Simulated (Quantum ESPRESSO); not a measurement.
# ZnSe (Stilleite): third-order response

Wanted: vibrational spectra of ZnSe (Stilleite) from linear and non-linear response.

Main program and level: Quantum ESPRESSO 8.0 development, patched; DFT LDA, scalar-relativistic, plane waves, PseudoDojo norm-conserving pseudopotentials.

Experimental background.

“Phonon-based partition of (ZnSe-like) semiconductor mixed crystals on approach to their pressure-induced structural transition” (2020, arxiv:2008.07187) quotes from earlier work for ZnSe, zincblende (pure ZnSe, earlier work): Raman mode (TO) about 207 cm⁻¹ [Literature Raman frequency quoted as a normalising parameter in the cross-section model].

Report form: the programs' logs are mostly left out.

## Step 1: Set-up

It takes space group F-43m (No. 216, cubic). Conventional cell: a = 5.668 Å, b = 5.668 Å, c = 5.668 Å, α = 90.00°, β = 90.00°, γ = 90.00°. Zn has 4 Se at 2.45 Å nearest. Nearest to Se lie 4 Zn at 2.45 Å. Farther neighbours and most contacts between anions are not listed.

Coordinates:

```cif
data_structure
_symmetry_space_group_name_H-M 'P 1'
_symmetry_Int_Tables_number 1
_cell_length_a 4.0076
_cell_length_b 4.0076
_cell_length_c 4.0076
_cell_angle_alpha 60.000
_cell_angle_beta 60.000
_cell_angle_gamma 60.000
_cell_volume 45.51
loop_
_atom_site_label
_atom_site_type_symbol
_atom_site_fract_x
_atom_site_fract_y
_atom_site_fract_z
_atom_site_occupancy
Zn1 Zn 0.00000 0.00000 0.00000 1
Se2 Se 0.25000 0.25000 0.25000 1
```

## Step 2: A first look

Before anything dear is run, a loose run with smearing shows whether this is a metal and how far the cell is from rest.

File probe.in:

```
&control
   calculation = 'scf'
   prefix = 'x'
   outdir = './tmp'
   pseudo_dir = './pseudo'
   tprnfor = .true.
   tstress = .true.
   verbosity = 'high'
/
&system
   ibrav = 0
   nat = 2
   ntyp = 2
   ecutwfc = 86.0
   occupations = 'smearing'
   smearing = 'gaussian'
   degauss = 0.01
/
&electrons
   conv_thr = 1.0d-07
   mixing_beta = 0.7
   electron_maxstep = 100
/
ATOMIC_SPECIES
 Zn     65.3800  Zn.upf
 Se     78.9710  Se.upf
CELL_PARAMETERS angstrom
    -2.833800000    0.000000000    2.833800000
     0.000000000    2.833800000    2.833800000
    -2.833800000    2.833800000    0.000000000
ATOMIC_POSITIONS crystal
 Zn     0.000000000   0.000000000   0.000000000
 Se     0.250000000   0.250000000   0.250000000
K_POINTS automatic
 6 6 6 0 0 0
```

Launch:

```
$ OMP_NUM_THREADS=1 mpirun -n 4 pw.x -nk 4 -in probe.in > probe.out
```

It took 15 s on 4 MPI ranks of AMD EPYC (Zen 3), shared host.

Numbers from this step:

```yaml
volume_per_atom: 22.76 Å³
pressure: -3.441 GPa
gap_on_the_k_mesh: 1.028 eV
```

A gap of 1.0 eV opens on this mesh, so the crystal is taken as an insulator; the start stands at -3.4 GPa.

## Step 3: Relaxation

The relaxation runs at a cutoff a fifth above that of the response, since stress converges more slowly with the basis than frequencies do. Forces and stress are brought to rest with tight thresholds.

File relax.in:

```
&control
   calculation = 'vc-relax'
   prefix = 'x'
   outdir = './tmp'
   pseudo_dir = './pseudo'
   tprnfor = .true.
   tstress = .true.
   forc_conv_thr = 2.0d-05
   etot_conv_thr = 1.0d-07
   nstep = 40
/
&system
   ibrav = 0
   nat = 2
   ntyp = 2
   ecutwfc = 103
   occupations = 'fixed'
   nbnd = 20
/
&electrons
   conv_thr = 1.0d-11
   mixing_beta = 0.7
   electron_maxstep = 100
/
&ions
/
&cell
   press_conv_thr = 0.2
/
ATOMIC_SPECIES
 Zn     65.3800  Zn.upf
 Se     78.9710  Se.upf
CELL_PARAMETERS angstrom
    -2.833800000    0.000000000    2.833800000
     0.000000000    2.833800000    2.833800000
    -2.833800000    2.833800000    0.000000000
ATOMIC_POSITIONS crystal
 Zn     0.000000000   0.000000000   0.000000000
 Se     0.250000000   0.250000000   0.250000000
K_POINTS automatic
 8 8 8 0 0 0
```

Launch:

```
$ OMP_NUM_THREADS=1 mpirun -n 4 pw.x -nk 4 -in relax.in > relax.out
```

The job ended after 3.1 min (4 MPI ranks; 12 min of CPU time).

The steps of the relaxation:

```csv
step,energy less that of the first step (eV),largest force (eV/Å),pressure (GPa),volume (Å³)
1,0.0000,0.0000,-3.44,45.51
2,-0.0145,0.0000,-2.42,44.72
3,-0.0261,0.0000,-0.70,43.55
4,-0.0270,0.0000,0.05,43.09
5,-0.0270,0.0000,0.00,43.11
6,-0.0270,0.0000,0.00,43.11
7,-0.0269,0.0000,0.00,43.11
```

```csv
"conventional cell, symmetrised",before,after,change
a (Å),5.668,5.566,-1.8 %
b (Å),5.668,5.566,-1.8 %
c (Å),5.668,5.566,-1.8 %
volume (Å³/atom),22.76,21.56,-5.3 %
```

Final coordinates:

```xyz
2
Lattice="-2.7831 0.0000 2.7831 0.0000 2.7831 2.7831 -2.7831 2.7831 0.0000" Properties=species:S:1:pos:R:3 pbc="T T T"
Zn    0.0000    0.0000    0.0000
Se   -1.3916    1.3916    1.3916
```

The last row of the table of steps is pw.x's closing run on a basis chosen anew for the final cell, so its energy can jump.

Read from the output:

```
volume per atom   : 21.56 Å³
pressure          : 0.001 GPa
gap on the k-mesh : 1.250 eV
```

The volume changes by -5.3 % from the cell with which this run began.

## Step 4: Ground state

Perturbation theory inherits every error of the wavefunctions, so the threshold is set near the limit of the arithmetic. With a gap, occupations are fixed, which also allows the response to an electric field.

File scf.in:

```
&control
   calculation = 'scf'
   prefix = 'x'
   outdir = './tmp'
   pseudo_dir = './pseudo'
   tprnfor = .true.
   tstress = .true.
/
&system
   ibrav = 0
   nat = 2
   ntyp = 2
   ecutwfc = 86.0
   occupations = 'fixed'
   nbnd = 20
/
&electrons
   conv_thr = 1.0d-12
   mixing_beta = 0.7
   electron_maxstep = 100
/
ATOMIC_SPECIES
 Zn     65.3800  Zn.upf
 Se     78.9710  Se.upf
CELL_PARAMETERS angstrom
    -2.783120605    0.000000000    2.783120605
     0.000000000    2.783120605    2.783120605
    -2.783120605    2.783120605    0.000000000
ATOMIC_POSITIONS crystal
 Zn     0.000000000   0.000000000   0.000000000
 Se     0.250000000   0.250000000   0.250000000
K_POINTS automatic
 8 8 8 0 0 0
```

Launch:

```
$ OMP_NUM_THREADS=1 mpirun -n 4 pw.x -nk 4 -in scf.in > scf.out
```

It took 32 s on 4 MPI ranks.

This step gave:

* pressure: -0.001 GPa

The cell stands at -0.001 GPa, close enough for phonons.

## Step 5: Zone-centre response

At q = 0 one unit cell holds all displacements; symmetry groups them into irreducible representations that are solved one by one. The response to a field gives ε∞ and the Born charges, which polar modes need. Third-order response adds the Raman tensors.

File ph.in:

```
phonons
&inputph
   prefix = 'x'
   outdir = './tmp'
   fildyn = 'g.dyn'
   tr2_ph = 1.0d-18
   epsil = .true.
   lraman = .true.
   elop = .true.
/
0.000000000000 0.000000000000 0.000000000000
```

Launch:

```
$ OMP_NUM_THREADS=1 mpirun -n 4 ph.x -nk 4 -in ph.in > ph.out
```

The job ended after 47 min (4 MPI ranks).

This step gave:

* miss of the charge sum rule: 0.04857 e
* largest acoustic frequency at the zone centre before the sum rule: -0.57 cm⁻¹
* highest optical zone-centre mode (no LO-TO term): 218.7 cm⁻¹
* lowest optical zone-centre mode: 218.7 cm⁻¹
* mean high-frequency dielectric constant: 8.236
* largest Born charge in size (third of the trace): 2.026 e

Born charge (rows field, columns displacement), before the sum rule (e), principal values of the symmetric part by kind of site:

```csv
atom,atoms with these values,low,middle,high,mean
Zn1,1,1.98,1.98,1.98,1.98
Se2,1,-2.03,-2.03,-2.03,-2.03
```

In full for Se2:

```
-2.03  0.00  0.00
 0.00 -2.03  0.00
 0.00  0.00 -2.03
```

High-frequency dielectric tensor:

```
8.24 0.00 0.00
0.00 8.24 0.00
0.00 0.00 8.24
```

The acoustic modes at Γ come out as far as 0.6 cm⁻¹ from zero, where they should vanish, a small numerical error; the Born charges miss their sum rule by 0.049 e, which is fair.

## Step 6: Zone-centre analysis

A rigid shift of the crystal must cost nothing, but grids and finite bases break this; the acoustic sum rule is imposed before the matrix is diagonalised again. With Born charges the intensities follow, and the static dielectric tensor.

File dynmat.in:

```
&input
   fildyn = 'g.dyn'
   asr = 'simple'
   fileig = 'dynmat.eig'
   lperm = .true.
/
```

Launch:

```
$ dynmat.x -in dynmat.in > dynmat.out
```

Run time: 0.85 s. Hardware: 1 thread.

This step gave:

| Item | Value |
| --- | --- |
| mean static dielectric constant | 10.91 |

Unit eigenvectors of the mass-weighted matrix after the sum rule; no LO-TO term. The modes at Γ (shares of kinetic energy by element, %):

```csv
mode,frequency (cm⁻¹),symmetry,Zn %,Se %
1,0.0,acoustic,45,55
2,0.0,acoustic,45,55
3,0.0,acoustic,45,55
4,218.7,T2,55,45
5,218.7,T2,55,45
6,218.7,T2,55,45
```

Displacements in mode 4 (218.7 cm⁻¹), the largest set to 1:
```
Zn1  1.00  0.00  0.00
Se2 -0.83  0.00  0.00
```

Degenerate modes summed, no LO-TO term. Lines of the infrared spectrum (strongest = 100):

```csv
position (cm⁻¹),lines merged,label,"IR intensity, relative"
219,3,T2,100
```

Degenerate modes summed. Raman lines, with heights relative to the strongest:

```csv
position (cm⁻¹),lines merged,label,"Raman activity, relative"
219,3,T2,100
```

Static dielectric tensor (ions relaxed, fixed cell):

```
10.91  0.00  0.00
 0.00 10.91  0.00
 0.00  0.00 10.91
```

The rule moves no optical mode by more than 0.1 cm⁻¹.

## Step 7: Sum rules set otherwise (asr crystal)

The rule can be imposed in more than one way; the choices should agree where the raw error is small.

File dynmat.in:

```
&input
   fildyn = 'g.dyn'
   asr = 'crystal'
   fileig = 'dynmat.eig'
   lperm = .true.
/
```

Launch:

```
$ dynmat.x -in dynmat.in > dynmat.out
```

Elapsed: 0.73 s, on 1 thread.

Zone-centre frequencies as printed; negative means imaginary. Modes:

```csv
mode,frequency (cm⁻¹)
1,0
2,0
3,0
4,218.7
5,218.7
6,218.7
```

Against the first rule no mode moves by more than 0.1 cm⁻¹.

## Step 8: Sum rules set otherwise: a sum rule for molecules or wires on a crystal

This rule also removes rotations, which suits wires and not a crystal; it is tried to see the harm.

File dynmat.in:

```
&input
   fildyn = 'g.dyn'
   asr = 'one-dim'
   fileig = 'dynmat.eig'
   lperm = .true.
/
```

Launch:

```
$ dynmat.x -in dynmat.in > dynmat.out
```

Elapsed: 0.72 s, on 1 thread.

The run ended normally, but on settings that are not sound.

The fault: a sum rule for molecules or wires on a crystal; 1 optical mode is projected out to zero frequency, as if it were a rotation, and the static dielectric tensor is spoilt.

For a crystal the rule has to be 'simple' or 'crystal'.

Zone-centre frequencies as printed; negative means imaginary. Modes:

```csv
mode,frequency (cm⁻¹)
1,0
2,0
3,0
4,0
5,218.7
6,218.7
```

## Step 9: Modes along a direction of q (1 0 0)

A longitudinal polar mode sets up a macroscopic field that stiffens it; the term hangs on the direction from which q goes to zero.

File dynmat.in:

```
&input
   fildyn = 'g.dyn'
   asr = 'simple'
   fileig = 'dynmat.eig'
   q(1) = 1.0
   q(2) = 0.0
   q(3) = 0.0
/
```

Launch:

```
$ dynmat.x -in dynmat.in > dynmat.out
```

It took 0.79 s on 1 thread.

This step gave:

* highest mode moved by the LO-TO term: 251.7 cm⁻¹

Zone-centre frequencies as printed; negative means imaginary. Modes:

```csv
mode,frequency (cm⁻¹)
1,0
2,0
3,0
4,218.7
5,218.7
6,251.7
```

The field moves one mode, from 219 to 252 cm⁻¹; the others stay.

## Step 10: What came out

```yaml
space_group_after_relaxation: F-43m
volume_per_atom: 21.6 Å³
gap_on_the_k_mesh: 1.25 eV
highest_optical_zone_centre_mode_no_lo_to_term: 218.7 cm⁻¹
highest_mode_moved_by_the_lo_to_term: 251.7 cm⁻¹
mean_high_frequency_dielectric_constant: 8.24
largest_born_charge_in_size_third_of_the_trace: 2.03 e
mean_static_dielectric_constant: 10.9
imaginary_optical_modes_at_the_zone_centre_no_q_mesh_in_this_session: none
```

In words: The largest Raman activity of ZnSe (Stilleite) lies at 219 cm⁻¹ and the strongest infrared line at 219 cm⁻¹ (transverse modes). At the LDA level the optical modes of ZnSe (Stilleite) at the zone centre (no LO-TO term) lie at 219 cm⁻¹. Along the directions run, the highest mode that the macroscopic field moves lies at 252 cm⁻¹. Lattice motion raises the mean dielectric constant from 8.236 to 10.91. The Raman intensities rest on static tensors of the transverse modes; green light lies near or above this gap, where resonance changes them. The Born charge of Se is -2.026 e against a formal charge of -2, close to the ionic value. The Lyddane-Sachs-Teller relation holds: (ωLO/ωTO)² is 1.32 and ε₀/ε∞ is 1.32. These are harmonic frequencies at zero temperature: anharmonic shifts and linewidths and thermal expansion are left out. The build is a development version in which the Raman tensors of release 7.5 are mended; dynmat.x leaves out the electro-optic term of LO lines.

Comparison with the measured values:

| quantity | measured | LDA PseudoDojo norm-conserving, Quantum ESPRESSO |
| --- | --- | --- |
| Raman mode, TO (cm⁻¹) | 207 | 219 (+5.7 %) |

Measured values from arxiv:2008.07187 (2020).

Verdict: The Raman mode is off by +5.7 %: fair agreement. The grades are ours: good and fair within 3 and 7 % for the Raman mode. For Raman mode the calculation has a static lattice, without zero-point motion or thermal expansion.

[Host names and launcher messages were left out of these logs when they were recorded.]

[Logs are printed without paths, hosts, clocks, repeated set-up lines and the standing remarks that a program may print on its own settings, such as how far it seeks lower states.]

[Hosts, paths, dates, database ids (printed as entryN), source tags and the programs' standing remarks are cut or masked in the printed files.]
